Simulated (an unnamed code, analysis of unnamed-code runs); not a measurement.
# Charge state −1 of Be_B in BP (F-43m), part 2 of 3

Wanted: the geometry of Be_B at charge −1 in BP (F-43m), and the states that it brings. We take a cell of 64 host atoms with 1 B taken out and 1 Be put in.

unnamed code; plane-wave PAW DFT, r2SCAN; relaxation and single points of a defect supercell at fixed charge in a uniform background.

So far: The structure; Relaxation, r2SCAN.

### 3. Single point

Level of this step: plane-wave PAW DFT, r2SCAN; single point of a charged defect supercell on the structure relaxed with r2SCAN (unnamed code).

The relaxed structure is kept and the sampling changed to a 2×2×2 shifted mesh. This run also reports how far each state near the gap is spread.

The sampling is now a 2×2×2 shifted mesh.

Contents of qm1.point/input.yaml:

```yaml
crystal:
  checkpoint: "../qm1.relax_smeared.run"
  host: checkpoint
total_charge: -1
basis:
  ecutwfc: 500
  xc_grid: 2
hamiltonian:
  xc: r2scan
kpoints:
  mp_grid: { grid: [2, 2, 2], shift: [0.5, 0.5, 0.5] }
scf:
  occupations: { method: fermi_dirac, width: 0.01 }
  max_iter: 80
output:
  forces: true
  eigenvalues: true
  charged_corrections:
    epsilon: 9.3
    static_epsilon: 9.45
    defect_position: [0.5, 0.5, 0.5]
  eigenstates: { localisation: true }
  populations: true
  band_densities: [{ bands: [v1, v1] }, { bands: [c1, c1] }]
  write_density: true
  write_potential: true
  volumetric_format: npy
checkpoint:
  read: "../qm1.relax_smeared.run"
  write: "../qm1.point.run"
  compress: false
  write_wavefunctions: false
  write_every: 100000
```

The run is started by

```
dft run input.yaml --threads 4 --pin off --max-ram 7536MiB --backend cpu --events-out ev --progress --plain --runs-dir out
```

Numbers of over 12 decimals in the logs are rounded to 6 here.

The log of the run:

```text
[...]
Warning: the atoms were moved onto the symmetric positions of the space group found under crystal.symmetry.tolerance 1.0e-5 (fractional; [...]
Warning: at least one further symmetry operation maps every atom of the structure, as the run holds it, onto an atom to within 2.06e-5 (fractional), and is not used: no operation is sought that the atoms, as the run holds them, miss by more than 2.00e-5, [...]
Warning: 12 further operations each map every atom onto an atom to within the bar at which the run's group was sought, crystal.symmetry.tolerance = 1.0e-5 (fractional) or twice it, and were not used: together with those that the run uses (3 unitary) they do [...]
Warning: checkpoint.read: the run can stay near the saved state's solution: 59 site(s) moved relative to the saved geometry (max |Δs| = 4.653e-6 fractional); [...]
crystal.checkpoint: the structure is that of <dir>, a `relax` run, at its step 5: its result, under r2scan at a charge of -1 e; 64 atoms read, 0 with a starting moment; crystal.structure_sha256 for this input is
[...]
Crystal: 64 atoms, lattice volume = 746.836 Å³
Basis set: ecut = 500 eV, 18949 PW (Γ), exchange–correlation on 144×144×144 points (8 copies of the dense FFT grid, shifted against one another)
Bands: 192, of which v1, the nominal top of the filled ones, is band 128 counted from 1 (127 counted from 0)
Symmetry: 3 space group operations
[...]
k-points: 2 of 8 (time reversal used)
[...]
SCF iter   6: F=-29260.165763 eV  HF=-29260.165763 eV  |F-HF|=1.93e-8  |Δ(HF+E_count)|=   1.39e-7  Δρ=1.67e-6  dr2=3.42e-8  dr2_τ=2.95e-9  ethr=3.91e-11  ⟨swp⟩=19.5  Hψ=3063  notcnv=0
SCF 1 converged in 6 iterations: F = -29260.165763 eV  dr2 = 3.42e-8
[...]
SCF converged after 6 iterations
Free energy (F): -29260.165763 eV
[...]
Internal energy: -29260.165763 eV  (E = F + TS)
E sigma→0 (E₀):  -29260.165763 eV
Fermi energy:    10.010083 eV
[...]
--- Forces (eV/Å), atoms counted from 1 ---
  atom   1  B      0.00020289    -0.00020289     0.00020289
  atom   2  B      0.00287966     0.01227698    -0.01277628
  [... 5 atoms left out ...]
  atom   8  P      0.07627599     0.07665543    -0.07624303
  [... 3 atoms left out ...]
  atom  12  B      0.00557143     0.01710668    -0.00573599
  [... 18 atoms left out ...]
  atom  31  P      0.07669524    -0.07669524     0.07669524
  [... 2 atoms left out ...]
  atom  34  B      0.01710256     0.00596221    -0.00617036
  [... 7 atoms left out ...]
  atom  42  B     -0.01737099    -0.00613350    -0.00645718
  [... 1 atom left out ...]
  atom  44  B     -0.00617036    -0.01710256    -0.00596221
  [... 1 atom left out ...]
  atom  46  P     -0.07624303    -0.07627599    -0.07665543
  [... 4 atoms left out ...]
  atom  51  B     -0.00596221     0.00617036     0.01710256
  [... 1 atom left out ...]
  atom  53  P     -0.07665543     0.07624303     0.07627599
  [... 3 atoms left out ...]
  atom  57  Be     0.00014698    -0.00014698     0.00014698
  [... 7 atoms left out ...]
  max |Σ_I F_I| component: 8.98e-4 eV/Å
--- Charged-cell corrections in eV (Makov–Payne, q = -1.000 e, ε = 9.300 of the electrons, 9.450 with the ions) ---
[...]
E_corr1          = +0.242104  (monopole, q²α_M/2εL)
  F Makov-Payne    = n/a  (the rows are of the electrons' constant alone; dft place-levels tells what screens the charge)
[...]
--- Band table (eV) ---
[...]
--- Löwdin populations: 64 sites ---
  site symbol       q [e]
     0      B      3.6961
     1      B      3.6960
  [... 5 atoms left out ...]
     7      P      4.7855
  [... 3 atoms left out ...]
    11      B      3.6961
  [... 18 atoms left out ...]
    30      P      4.7855
  [... 2 atoms left out ...]
    33      B      3.6961
  [... 7 atoms left out ...]
    41      B      3.6961
  [... 1 atom left out ...]
    43      B      3.6961
  [... 1 atom left out ...]
    45      P      4.7855
  [... 4 atoms left out ...]
    50      B      3.6961
  [... 1 atom left out ...]
    52      P      4.7855
  [... 3 atoms left out ...]
    56     Be      0.6021
  [... 7 atoms left out ...]
  spilling = 0.009741 (of n_electrons = 256.000000)
--- Band densities, each state counted as filled ---
  window                                       electrons  max residual (eV)  cut levels
  bands: [v1, v1]                               2.000000             1.5e-9           2
  bands: [c1, c1]                               2.000000             2.0e-4           2
```

It took 29 s on 4 threads of Arm Neoverse V2, shared host; peak memory 2.2 GiB.

The column dr2 measures how far the density is from self-consistency, as an energy; F and HF (Harris–Foulkes) agree once it is small.

Under r2SCAN at a 2×2×2 shifted mesh the largest force component on this structure is 0.08 eV/Å.

From eigenstates.tsv, first k-point; energies on the run's zero. The participation number counts the atoms that a state is spread over, of 64; bands count from 0.

```
spin  band  energy (eV)  occupation  participation  largest share on  share
both   122        7.964        2.00           55.2                B9   0.02
both   123        8.012        2.00           16.8                P8   0.18
both   124        8.226        2.00           45.4              Be57   0.05
both   125        8.226        2.00           45.4               P31   0.05
both   126        8.917        2.00           43.7               P46   0.06
both   127        8.917        2.00           43.7               P31   0.07
both   128       11.103        0.00           60.9                B3   0.02
both   129       11.103        0.00           60.9                B2   0.02
both   130       11.173        0.00           60.1                B1   0.03
both   131       11.622        0.00           63.0               P63   0.02
both   132       11.622        0.00           63.0               P61   0.02
```

Under r2SCAN at the first k-point of a 2×2×2 shifted mesh, the highest filled state is spread over 44 of 64 atoms, and the lowest empty one, 2.19 eV above it, is spread over 61 of 64 atoms.

Löwdin populations of the atoms near the centre, and their excess over far atoms of the same element, which can also hold differences between inequivalent host sites (the log counts sites from 0):

```
atom  distance from the centre (Å)  electrons  excess
Be57                          0.00      0.602       -
  P8                          2.04      4.785   0.534
 P46                          2.04      4.785   0.534
 P53                          2.04      4.785   0.534
 P31                          2.04      4.785   0.534
 B34                          3.23      3.696  -0.005
 B44                          3.23      3.696  -0.005
 B51                          3.23      3.696  -0.005
```

Smooth density of the highest filled band in the ac plane at fractional y = 0.500, through the centre, with atoms of B and Be within 0.45 Å of it.

Ten steps, logarithmic in the rise over the least value, from '_' (0.00 × 1e-2 Å⁻³) to '@' (1.47 × 1e-2 Å⁻³), each cell a mean:
```
%%@@##++--..__..::==**##******++--..__..::==**%%@@
%%%%##++====------==++**++++++++==------====**##%%
****++++****++++++++++========++++==++******++****
====++##%%%%##****++==--::::--==++**##%%%%##**====
..::++##%%@@%%##**++--..____::==**####@@@@%%**==..
__::==**%%%%##%%##++--..____..==**%%##%%%%##++--__
__..--++####%%@@%%++----------==**%%@@####**++::__
..::==++**##%%%%##****************##%%##**++==--::
======++++++******##%%%%%%%%%%%%**++****++++++====
**++++====----==**%%@@@@@@@@@@@@##++------==++++**
##**++==::....==**%%@@@@@@@@@@@@##++::....--==**##
++**++--..__..==**%%@@@@%%@@@@@@##++::____::==++**
****++--::__..==**%%@@@@@@@@@@@@##++::__..::==****
****++==--::::--**%%@@@@@@@@@@@@##++::::--==++****
++++++++++======**%%@@@@%%@@@@%%##++====++++++++++
::--==++****####****############****####**++==----
__::--++**##%%@@##++==========++**%%@@%%##**==--..
__..==**##%%##@@%%++--..::..::==##%%%%##%%##++--__
__::++##%%@@%%####++--..____::==**####@@@@%%**--..
::--++##%%@@%%##**++==::....--==****##%%@@%%**==--
++++++**####**++++++==------==++++++**######++++++
####**++++++========++++++++++++======++++++++####
@@%%##++--::::..::==++********++--::..::::==**%%@@
##@@%%**--______::==**##++**##++--..____..==##%%%%
```
Columns run along a (9.1 Å), rows up along c (9.1 Å). Atoms in or near the plane, at fractional coordinates: B at (0.00, 0.00), B at (0.25, 0.25), B at (0.00, 0.50), B at (0.25, 0.75), B at (0.50, 0.00), B at (0.75, 0.25), Be at (0.50, 0.50), B at (0.75, 0.75).

Smooth density of the lowest empty band in the ac plane at fractional y = 0.500, through the centre, with atoms of B and Be within 0.45 Å of it.

Ten steps, logarithmic in the rise over the least value, from '0' (0.05 × 1e-3 Å⁻³) to '9' (5.56 × 1e-3 Å⁻³), each cell a mean:
```
6789999998755567899999876
8778999988777767899998777
9877788877788887788887788
9987789877899987678976799
9998899977899998789998899
9998998987899988888998899
9998898887889887788998899
9987788876788887678877899
8877777766677776677777788
7778888876655556778888777
5678999887533346788999875
4689999887530146789999875
4678999887531246789999875
6678998877544456788898866
8777788776666666677887778
9887678766778877678876789
9988888877888887788987899
9998998887899988888998899
9998999987899998789998899
9987799877899998679987899
9986788877889987778876789
8777899887778877889988778
7778999998766667899999877
5789999998754467999999876
```
Columns run along a (9.1 Å), rows up along c (9.1 Å). Atoms in or near the plane, at fractional coordinates: B at (0.00, 0.00), B at (0.25, 0.25), B at (0.00, 0.50), B at (0.25, 0.75), B at (0.50, 0.00), B at (0.75, 0.25), Be at (0.50, 0.50), B at (0.75, 0.75).

Valence density in the ac plane at fractional y = 0.500, through the centre, with atoms of B and Be within 0.45 Å of it. It is the smooth field of the valence electrons, not physical close to the nuclei.

Values in e/Å³, 13 rows by 16 columns, each cell a mean:
```
0.61 0.49 0.23 0.11 0.09 0.17 0.38 0.61 0.60 0.48 0.22 0.10 0.09 0.17 0.39 0.62
0.29 0.31 0.32 0.31 0.30 0.31 0.31 0.30 0.29 0.30 0.31 0.30 0.31 0.33 0.32 0.30
0.08 0.17 0.40 0.62 0.60 0.49 0.22 0.10 0.08 0.16 0.38 0.61 0.60 0.52 0.23 0.10
0.07 0.15 0.40 0.61 0.58 0.49 0.20 0.08 0.07 0.14 0.37 0.61 0.57 0.52 0.21 0.08
0.22 0.27 0.34 0.38 0.36 0.33 0.27 0.20 0.18 0.25 0.31 0.36 0.37 0.35 0.29 0.23
0.58 0.46 0.24 0.13 0.11 0.18 0.29 0.29 0.26 0.31 0.22 0.12 0.11 0.19 0.37 0.57
0.53 0.52 0.20 0.08 0.06 0.13 0.26 0.22 0.17 0.28 0.17 0.08 0.06 0.14 0.39 0.62
0.49 0.40 0.26 0.17 0.15 0.22 0.30 0.29 0.27 0.31 0.25 0.17 0.16 0.23 0.36 0.48
0.15 0.22 0.36 0.48 0.49 0.38 0.25 0.16 0.14 0.21 0.33 0.46 0.50 0.42 0.26 0.17
0.06 0.14 0.41 0.60 0.54 0.51 0.19 0.07 0.06 0.14 0.38 0.61 0.53 0.53 0.21 0.08
0.12 0.20 0.39 0.58 0.58 0.45 0.24 0.13 0.11 0.19 0.38 0.56 0.58 0.47 0.25 0.13
0.41 0.37 0.29 0.23 0.21 0.26 0.34 0.40 0.40 0.37 0.29 0.22 0.21 0.27 0.34 0.40
0.57 0.52 0.21 0.09 0.07 0.15 0.39 0.62 0.56 0.51 0.21 0.08 0.07 0.15 0.40 0.63
```
Columns run along a (9.1 Å), rows up along c (9.1 Å). Atoms in or near the plane, at fractional coordinates: B at (0.00, 0.00), B at (0.25, 0.25), B at (0.00, 0.50), B at (0.25, 0.75), B at (0.50, 0.00), B at (0.75, 0.25), Be at (0.50, 0.50), B at (0.75, 0.75).

(Part 2 of 3 ends here.)

[Logs are printed without paths, hosts, clocks, repeated set-up lines and the standing remarks that a program may print on its own settings, such as how far it seeks lower states.]

[Hosts, paths, dates, database ids (printed as entryN), source tags and the programs' standing remarks are cut or masked in the printed files.]

[A defect's name tells the site on which it was built; relaxed atoms can leave that site.]

[For some hosts the program warned that the k-mesh of the response run may be too coarse for force constants and the static dielectric constant; such warnings are not shown here.]
